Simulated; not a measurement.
**The vacancy V_Ga in GaN (P6_3mc) at charge −2**

Aim: the structure, spin and electronic states of V_Ga in GaN (P6_3mc) with charge −2. The model is a cell of 72 host atoms with 1 Ga taken out.

Method: plane-wave PAW DFT, r2SCAN and HSE06; relaxation and single points of a defect supercell at fixed charge in a uniform background.

Report form: the programs' logs are mostly left out.

**1. Set-up**

The cell holds 71 atoms: 35 Ga and 36 N. Cell: a = 9.550 Å, b = 9.550 Å, c = 10.368 Å, α = 90.0°, β = 90.0°, γ = 120.0°. It derives from GaN (space group P6_3mc). Nearest the centre at fractional (0.444, 0.556, 0.500): N11 at 1.95 Å, N42 at 1.95 Å, N34 at 1.95 Å, N39 at 1.95 Å, Ga13 at 3.18 Å, Ga44 at 3.18 Å, Ga36 at 3.18 Å, Ga9 at 3.18 Å. The cell carries charge −2.

As a file:

```xyz
71
Lattice="9.5498 0.0000 0.0000 -4.7749 8.2704 0.0000 0.0000 0.0000 10.3677" Properties=species:S:1:pos:R:3 pbc="T T T"
Ga    1.5916    0.9189    2.5873
Ga    0.0000    1.8378    5.1792
N     1.5916    0.9189    4.5405
N     0.0000    1.8378    1.9486
Ga    1.5916    0.9189    7.7711
Ga    0.0000    1.8378   10.3630
N     1.5916    0.9189    9.7243
N     0.0000    1.8378    7.1324
Ga    0.0000    3.6757    2.5873
Ga   -1.5917    4.5947    5.1792
N     0.0000    3.6757    4.5405
N    -1.5917    4.5947    1.9486
Ga    0.0000    3.6757    7.7711
Ga   -1.5917    4.5947   10.3630
N     0.0000    3.6757    9.7243
N    -1.5917    4.5947    7.1324
Ga   -1.5917    6.4325    2.5873
Ga   -3.1833    7.3515    5.1792
N    -1.5917    6.4325    4.5405
N    -3.1833    7.3515    1.9486
Ga   -1.5917    6.4325    7.7711
Ga   -3.1833    7.3515   10.3630
N    -1.5917    6.4325    9.7243
N    -3.1833    7.3515    7.1324
Ga    4.7750    0.9189    2.5873
Ga    3.1832    1.8378    5.1792
N     4.7750    0.9189    4.5405
N     3.1832    1.8378    1.9486
Ga    4.7750    0.9189    7.7711
Ga    3.1832    1.8378   10.3630
N     4.7750    0.9189    9.7243
N     3.1832    1.8378    7.1324
Ga    3.1833    3.6757    2.5873
N     3.1833    3.6757    4.5405
N     1.5916    4.5947    1.9486
Ga    3.1833    3.6757    7.7711
Ga    1.5916    4.5947   10.3630
N     3.1833    3.6757    9.7243
N     1.5916    4.5947    7.1324
Ga    1.5917    6.4325    2.5873
Ga    0.0000    7.3515    5.1792
N     1.5917    6.4325    4.5405
N     0.0000    7.3515    1.9486
Ga    1.5917    6.4325    7.7711
Ga    0.0000    7.3515   10.3630
N     1.5917    6.4325    9.7243
N     0.0000    7.3515    7.1324
Ga    7.9582    0.9189    2.5873
Ga    6.3666    1.8378    5.1792
N     7.9582    0.9189    4.5405
N     6.3666    1.8378    1.9486
Ga    7.9582    0.9189    7.7711
Ga    6.3666    1.8378   10.3630
N     7.9582    0.9189    9.7243
N     6.3666    1.8378    7.1324
Ga    6.3666    3.6757    2.5873
Ga    4.7749    4.5947    5.1792
N     6.3666    3.6757    4.5405
N     4.7749    4.5947    1.9486
Ga    6.3666    3.6757    7.7711
Ga    4.7749    4.5947   10.3630
N     6.3666    3.6757    9.7243
N     4.7749    4.5947    7.1324
Ga    4.7749    6.4325    2.5873
Ga    3.1833    7.3515    5.1792
N     4.7749    6.4325    4.5405
N     3.1833    7.3515    1.9486
Ga    4.7749    6.4325    7.7711
Ga    3.1833    7.3515   10.3630
N     4.7749    6.4325    9.7243
N     3.1833    7.3515    7.1324
```

Screening for the image-charge correction: ε∞ = (5.83, 5.83, 6.02), ε0 = (10.10, 10.10, 11.19), computed on the host (DFPT, PBEsol).

The cell's shortest repeat is 9.5 Å.

The total moment is held at 1 μB.

**2. Relaxation, r2SCAN**

Random displacements of about 0.05 Å break the site symmetry at the start, so that the relaxation can reach a distorted minimum if there is one. Forces are taken at one point at (¼, ¼, ¼). The cell holds 2 electrons more than the neutral one, with a uniform background that keeps it neutral on the whole. The electron count is odd, so at least one spin is unpaired; this run locks the moment at 1 μB.

The input, qm2_M1.relax/input.yaml:

```yaml
crystal:
  lattice:
    - [3.18327261, 0.0, 0.0]
    - [-1.5916363, 2.75679494, 0.0]
    - [0.0, 0.0, 5.18383173]
  atoms:
    - { symbol: Ga, position: [0.666667, 0.333333, 0.499106] }
    - { symbol: Ga, position: [0.333333, 0.666667, 0.999106] }
    - { symbol: "N", position: [0.666667, 0.333333, 0.875894] }
    - { symbol: "N", position: [0.333333, 0.666667, 0.375894] }
  supercell: [3, 3, 2]
  defects: [{ vacancy: 33 }]
total_charge: -2
basis:
  ecutwfc: 500
  xc_grid: 2
hamiltonian:
  xc: r2scan
  pseudopotentials: { kind: paw, paw: { folder: soft_1 } }
kpoints:
  mp_grid: { grid: [1, 1, 1], shift: [0.25, 0.25, 0.25] }
magnetization:
  spin_polarized: true
  initial_magnetization: 1
  spin_locking: { lock_magnetization: hard }
scf:
  occupations: { method: fixed }
  max_iter: 80
output:
  forces: true
  charged_corrections:
    epsilon: [5.83, 5.83, 6.02]
    static_epsilon: [10.1, 10.1, 11.19]
    defect_position: [0.444444, 0.555556, 0.499553]
relax:
  f_tol: 0.02
  max_steps: 60
  random_displacement: { amplitude: 0.05, seed: 3551 }
checkpoint:
  write: "../qm2_M1.relax.run"
  compress: false
  write_wavefunctions: true
  write_every: 100000
```

Command:

```sh
dft run input.yaml --threads 32 --pin off --max-ram 84787MiB --backend cuda --events-out ev --progress --plain --runs-dir out --max-vram 78GiB
```

The job ended after 13 s (1 × NVIDIA GB200 with 32 threads of Arm Neoverse V2, shared host; peak memory 2.4 GiB).

The steps of the relaxation:

| step | energy less that of the first step (eV) | largest force component (eV/Å) |
| --- | --- | --- |
| 1 | 0.0000 | 2.6108 |
| 2 | -2.0340 | 1.2315 |
| 3 | -1.4003 | 2.3348 |
| 4 | -2.6073 | 0.2288 |
| 5 | -2.5881 | 0.3949 |
| 6 | -2.6166 | 0.0369 |
| 7 | -2.6168 | 0.0165 |

Relaxation steps 3, 5 were tried and not accepted.

The atoms that moved most (Å, from the sites as typed, ahead of the random displacement, the mean shift of all atoms taken out):

| atom | dx | dy | dz | length |
| --- | --- | --- | --- | --- |
| N34 | 0.153 | -0.089 | -0.070 | 0.190 |
| N42 | -0.004 | 0.140 | -0.059 | 0.152 |
| N11 | -0.123 | -0.066 | -0.059 | 0.152 |
| N39 | 0.012 | -0.007 | 0.142 | 0.143 |
| Ga13 | 0.044 | 0.021 | -0.035 | 0.060 |
| Ga44 | 0.004 | -0.048 | -0.035 | 0.060 |
| Ga41 | 0.028 | -0.042 | -0.006 | 0.051 |
| Ga10 | 0.050 | -0.003 | -0.005 | 0.050 |

The largest force component ends at 0.0165 eV/Å, within the tolerance of 0.02 eV/Å. The energy fell by 2.62 eV, counted from the randomly displaced start.

The atoms nearest to the centre after the run:

| atom | distance (Å) |
| --- | --- |
| N42 | 2.095 |
| N11 | 2.100 |
| N39 | 2.101 |
| N34 | 2.128 |
| Ga44 | 3.126 |
| Ga13 | 3.128 |
| Ga40 | 3.136 |
| Ga41 | 3.136 |
| Ga9 | 3.139 |
| Ga65 | 3.140 |
| Ga10 | 3.140 |
| Ga36 | 3.142 |
| Ga2 | 3.145 |
| Ga57 | 3.154 |
| Ga26 | 3.157 |
| Ga33 | 3.165 |

**3. Single point**

Defect states can disperse in a cell of this size, so the energy is taken again at a 2×2×2 shifted mesh, on the relaxed structure. This run also reports how far each state near the gap is spread, and the spin density at the nuclei.

The sampling is now a 2×2×2 shifted mesh.

The input, qm2_M1.semi/input.yaml:

```yaml
crystal:
  checkpoint: "../qm2_M1.relax.run"
  host: checkpoint
total_charge: -2
basis:
  ecutwfc: 500
  xc_grid: 2
hamiltonian:
  xc: r2scan
  pseudopotentials: { kind: paw, paw: { folder: soft_1 } }
kpoints:
  mp_grid: { grid: [2, 2, 2], shift: [0.5, 0.5, 0.5] }
magnetization:
  spin_polarized: true
  initial_magnetization: 1
  spin_locking: { lock_magnetization: hard }
scf:
  occupations: { method: fermi_dirac, width: 0.01 }
  max_iter: 80
output:
  forces: true
  charged_corrections:
    epsilon: [5.83, 5.83, 6.02]
    static_epsilon: [10.1, 10.1, 11.19]
    defect_position: [0.444444, 0.555556, 0.499553]
  eigenvalues: true
  eigenstates: { localisation: true }
  efg: {}
checkpoint:
  read: "../qm2_M1.relax.run"
  write: "../qm2_M1.semi.run"
  compress: false
  write_wavefunctions: false
  write_every: 100000
```

Elapsed: 8.6 s, on 1 × NVIDIA GB200 with 32 threads; peak memory 2.5 GiB; 2 min of CPU time.

Under r2SCAN at a 2×2×2 shifted mesh the largest force component on this structure is 0.33 eV/Å, so it isn't at rest in these settings.

From eigenstates.tsv, first k-point; energies on the run's zero. The participation number counts the atoms that a state is spread over, of 71; bands count from 0.

| spin | band | energy (eV) | occupation | participation | largest share on | share |
| --- | --- | --- | --- | --- | --- | --- |
| down | 312 | 8.576 | 1.00 | 39.8 | N11 | 0.06 |
| down | 313 | 8.708 | 1.00 | 44.5 | N11 | 0.05 |
| down | 314 | 8.795 | 1.00 | 43.1 | N19 | 0.05 |
| down | 315 | 9.115 | 1.00 | 9.6 | N39 | 0.18 |
| down | 316 | 9.562 | 1.00 | 6.1 | N11 | 0.29 |
| down | 317 | 9.890 | 1.00 | 5.3 | N39 | 0.37 |
| down | 318 | 10.219 | 0.00 | 3.9 | N34 | 0.47 |
| down | 319 | 13.039 | 0.00 | 66.8 | N24 | 0.02 |
| down | 320 | 13.774 | 0.00 | 58.7 | N31 | 0.03 |
| down | 321 | 13.905 | 0.00 | 59.3 | N35 | 0.03 |
| down | 322 | 14.086 | 0.00 | 61.7 | Ga48 | 0.03 |
| up | 313 | 8.563 | 1.00 | 35.0 | N34 | 0.08 |
| up | 314 | 8.700 | 1.00 | 43.6 | N11 | 0.05 |
| up | 315 | 8.768 | 1.00 | 33.7 | N42 | 0.08 |
| up | 316 | 9.064 | 1.00 | 7.3 | N11 | 0.26 |
| up | 317 | 9.317 | 1.00 | 7.7 | N11 | 0.22 |
| up | 318 | 9.684 | 1.00 | 3.2 | N39 | 0.55 |
| up | 319 | 13.019 | 0.00 | 67.0 | N54 | 0.02 |
| up | 320 | 13.757 | 0.00 | 58.9 | N31 | 0.03 |
| up | 321 | 13.881 | 0.00 | 59.4 | N35 | 0.03 |
| up | 322 | 14.079 | 0.00 | 61.2 | Ga48 | 0.03 |
| up | 323 | 14.100 | 0.00 | 61.2 | Ga22 | 0.03 |

The largest moments in the atoms' spheres: N34 0.33, N11 0.16, N42 0.15, N58 0.05, N27 0.05, N50 0.03 μB.

Isotropic hyperfine couplings from the contact spin densities (Fermi contact term with core polarisation, no dipolar part), the largest:

| atom | isotope | distance from the centre (Å) | contact spin density (e/Å³) | A (MHz) |
| --- | --- | --- | --- | --- |
| Ga57 | 69Ga | 3.15 | -0.560 | -89.2 |
| Ga26 | 69Ga | 3.16 | -0.559 | -89.2 |
| Ga33 | 69Ga | 3.16 | -0.450 | -71.8 |
| Ga10 | 69Ga | 3.14 | -0.367 | -58.5 |
| Ga41 | 69Ga | 3.14 | -0.366 | -58.3 |
| Ga2 | 69Ga | 3.15 | -0.348 | -55.5 |
| Ga65 | 69Ga | 3.14 | -0.347 | -55.3 |
| Ga9 | 69Ga | 3.14 | -0.253 | -40.3 |
| Ga40 | 69Ga | 3.14 | -0.251 | -40.1 |
| N34 | 14N | 2.13 | 0.567 | 27.1 |

**4. Relaxing the atoms, HSE06**

A change of functional changes the forces, most of all where a carrier localises, so the structure is relaxed again under HSE06.

The sampling is now one point at (¼, ¼, ¼).

The input, qm2_M1.hrelax/input.yaml:

```yaml
crystal:
  checkpoint: "../qm2_M1.relax.run"
  host: checkpoint
total_charge: -2
basis:
  ecutwfc: 420
  xc_grid: 2
hamiltonian:
  xc: hse06
  pseudopotentials: { kind: paw, paw: { folder: soft_1 } }
kpoints:
  mp_grid: { grid: [1, 1, 1], shift: [0.25, 0.25, 0.25] }
magnetization:
  spin_polarized: true
  initial_magnetization: 1
  spin_locking: { lock_magnetization: hard }
scf:
  occupations: { method: fixed }
  max_iter: 80
output:
  forces: true
  charged_corrections:
    epsilon: [5.83, 5.83, 6.02]
    static_epsilon: [10.1, 10.1, 11.19]
    defect_position: [0.444444, 0.555556, 0.499553]
relax:
  f_tol: 0.03
  max_steps: 40
  escape_saddle: false
checkpoint:
  write: "../qm2_M1.hrelax.run"
  compress: false
  write_wavefunctions: true
  write_every: 100000
```

Wall time 46 s (1 × NVIDIA GB200 with 32 threads); peak memory 2.8 GiB; 3.5 min of CPU time.

Relaxation path:

| step | energy less that of the first step (eV) | largest force component (eV/Å) |
| --- | --- | --- |
| 1 | 0.0000 | 0.4625 |
| 2 | -0.0249 | 0.3079 |
| 3 | -0.0346 | 0.1117 |
| 4 | -0.0370 | 0.0119 |
| 5 | -0.0370 | 0.0118 |

The atoms that moved most (Å):

| atom | dx | dy | dz | length |
| --- | --- | --- | --- | --- |
| Ga33 | -0.007 | 0.004 | -0.034 | 0.035 |
| N34 | 0.027 | -0.015 | -0.011 | 0.033 |
| Ga26 | -0.004 | -0.030 | 0.012 | 0.032 |
| Ga57 | 0.024 | 0.019 | 0.012 | 0.032 |
| N39 | 0.005 | -0.004 | 0.014 | 0.015 |
| Ga10 | 0.009 | -0.007 | -0.008 | 0.014 |
| N42 | 0.003 | -0.013 | 0.003 | 0.014 |
| N11 | 0.013 | 0.003 | 0.004 | 0.014 |

The largest force component ends at 0.0118 eV/Å, within the tolerance of 0.03 eV/Å. The energy fell by 0.04 eV.

The atoms nearest to the centre after the run:

| atom | distance (Å) |
| --- | --- |
| N42 | 2.082 |
| N11 | 2.087 |
| N39 | 2.115 |
| N34 | 2.161 |
| Ga44 | 3.124 |
| Ga13 | 3.127 |
| Ga41 | 3.128 |
| Ga10 | 3.132 |
| Ga40 | 3.132 |
| Ga9 | 3.135 |
| Ga65 | 3.138 |
| Ga2 | 3.143 |
| Ga36 | 3.153 |
| Ga57 | 3.178 |
| Ga26 | 3.182 |
| Ga33 | 3.187 |

**5. Levels and charges at this geometry**

This run also reports how far each state near the gap is spread, and the spin density at the nuclei.

The input, qm2_M1.hyb/input.yaml:

```yaml
crystal:
  checkpoint: "../qm2_M1.hrelax.run"
  host: checkpoint
total_charge: -2
basis:
  ecutwfc: 420
  xc_grid: 2
hamiltonian:
  xc: hse06
  pseudopotentials: { kind: paw, paw: { folder: soft_1 } }
kpoints:
  mp_grid: { grid: [1, 1, 1], shift: [0.25, 0.25, 0.25] }
magnetization:
  spin_polarized: true
  initial_magnetization: 1
  spin_locking: { lock_magnetization: hard }
scf:
  occupations: { method: fermi_dirac, width: 0.01 }
  max_iter: 80
output:
  forces: true
  charged_corrections:
    epsilon: [5.83, 5.83, 6.02]
    static_epsilon: [10.1, 10.1, 11.19]
    defect_position: [0.444444, 0.555556, 0.499553]
  eigenvalues: true
  eigenstates: { localisation: true }
  efg: {}
checkpoint:
  read: "../qm2_M1.hrelax.run"
  write: "../qm2_M1.hyb.run"
  compress: false
  write_wavefunctions: false
  write_every: 100000
```

Wall time 17 s (1 × NVIDIA GB200 with 32 threads); peak memory 2.8 GiB.

Under HSE06 at one point at (¼, ¼, ¼), the highest filled state is spin down, spread over 6 of 71 atoms, and the lowest empty one, 1.33 eV above it, is spin down, spread over 2 of 71 atoms.

The largest moments in the atoms' spheres: N34 0.58, N58 0.05, N27 0.05, N11 0.04, N42 0.04, N39 0.01 μB.

Isotropic hyperfine couplings from the contact spin densities (Fermi contact term with core polarisation, no dipolar part), the largest:

| atom | isotope | distance from the centre (Å) | contact spin density (e/Å³) | A (MHz) |
| --- | --- | --- | --- | --- |
| Ga57 | 69Ga | 3.18 | -0.756 | -120.6 |
| Ga26 | 69Ga | 3.18 | -0.753 | -120.0 |
| Ga33 | 69Ga | 3.19 | -0.608 | -96.9 |
| N34 | 14N | 2.16 | 0.755 | 36.1 |
| Ga10 | 69Ga | 3.13 | -0.199 | -31.8 |

From the caveats of place-levels on the HSE06 run of this state at one point at (¼, ¼, ¼), each cut to its opening words:

- charge −2 (1 μB): how wide its charge is, is not read beside other atoms or cores, and a band state would take no correction
- charge −2 (1 μB): its alignment with the host at atomic sites is doubtful: the mean over the far sites moves by +0.0717 eV from their farther parts to their nearer, more than [...]
- charge −2 (1 μB): flagged: stability check not made

**6. Results**

| Quantity | Value |
| --- | --- |
| charge | −2 |
| total moment | 1.00 μB, locked in the input |
| energy gained in the first finished relaxation of this state as set up | 2.62 eV, from the randomly displaced start |
| largest displacement from the ideal sites (HSE06) | 0.23 Å, counted against the far atoms |
| atoms nearest to the centre (HSE06) | N 2.08, N 2.09, N 2.12, N 2.16, Ga 3.12, Ga 3.13, Ga 3.13, Ga 3.13, Ga 3.13, Ga 3.14, Ga 3.14, Ga 3.14, Ga 3.15, Ga 3.18 Å |
| correction by place-levels, image charge and alignment (HSE06) | 1.48 eV |
| states at the filling edge (r2SCAN, 2×2×2 shifted mesh) | filled in part |
| largest moment in an atom's sphere (r2SCAN, 2×2×2 shifted mesh) | 0.33 μB on N34, 2.1 Å from the centre |
| highest filled state at the first k-point (HSE06, one point at (¼, ¼, ¼)) | spin down, spread over 6 of 71 atoms |
| lowest empty state at the first k-point (HSE06, one point at (¼, ¼, ¼)) | 1.33 eV above it, spin down, spread over 2 of 71 atoms |
| largest moment in an atom's sphere (HSE06, one point at (¼, ¼, ¼)) | 0.58 μB on N34, 2.2 Å from the centre |
| largest contact hyperfine coupling (HSE06, one point at (¼, ¼, ¼)) | -121 MHz (69Ga, Ga57) |

What this shows: At charge −2 the cell relaxes by 2.62 eV from its start (a figure that depends in part on that start) in its first finished relaxation; after the last one (HSE06) atoms stand up to 0.23 Å from the ideal sites; at the first k-point (HSE06, one point at (¼, ¼, ¼)) the highest filled state is spread over 6 of 71 atoms and the lowest empty one lies 1.33 eV above it. place-levels (HSE06) holds charge −2 at 1 μB, and puts (−1/−2) at 1.84 eV and (−2/−3) at 2.39 eV above the valence top, with a gap of 3.20 eV. The energy fell by 2.617 eV from the randomly displaced start; against the sites as typed, N34 ends farthest off, by 0.19 Å, once the mean shift is taken out. Under r2SCAN at a 2×2×2 shifted mesh the largest force component on this structure is 0.33 eV/Å, so it isn't at rest in these settings. Under r2SCAN at a 2×2×2 shifted mesh, some levels at the filling edge are filled in part, under a smearing of 0.01 eV. Under HSE06, first to last step the energy falls by 0.037 eV; the largest move, 0.035 Å, is that of Ga33. Keep in mind (HSE06 results): one k-point off the zone centre stands for the whole zone.

[Logs are printed without paths, hosts, clocks, repeated set-up lines and the standing remarks that a program may print on its own settings, such as how far it seeks lower states.]

[Hosts, paths, dates, database ids (printed as entryN), source tags and the programs' standing remarks are cut or masked in the printed files.]

[A defect's name tells the site on which it was built; relaxed atoms can leave that site.]

[For some hosts the program warned that the k-mesh of the response run may be too coarse for force constants and the static dielectric constant; such warnings are not shown here.]
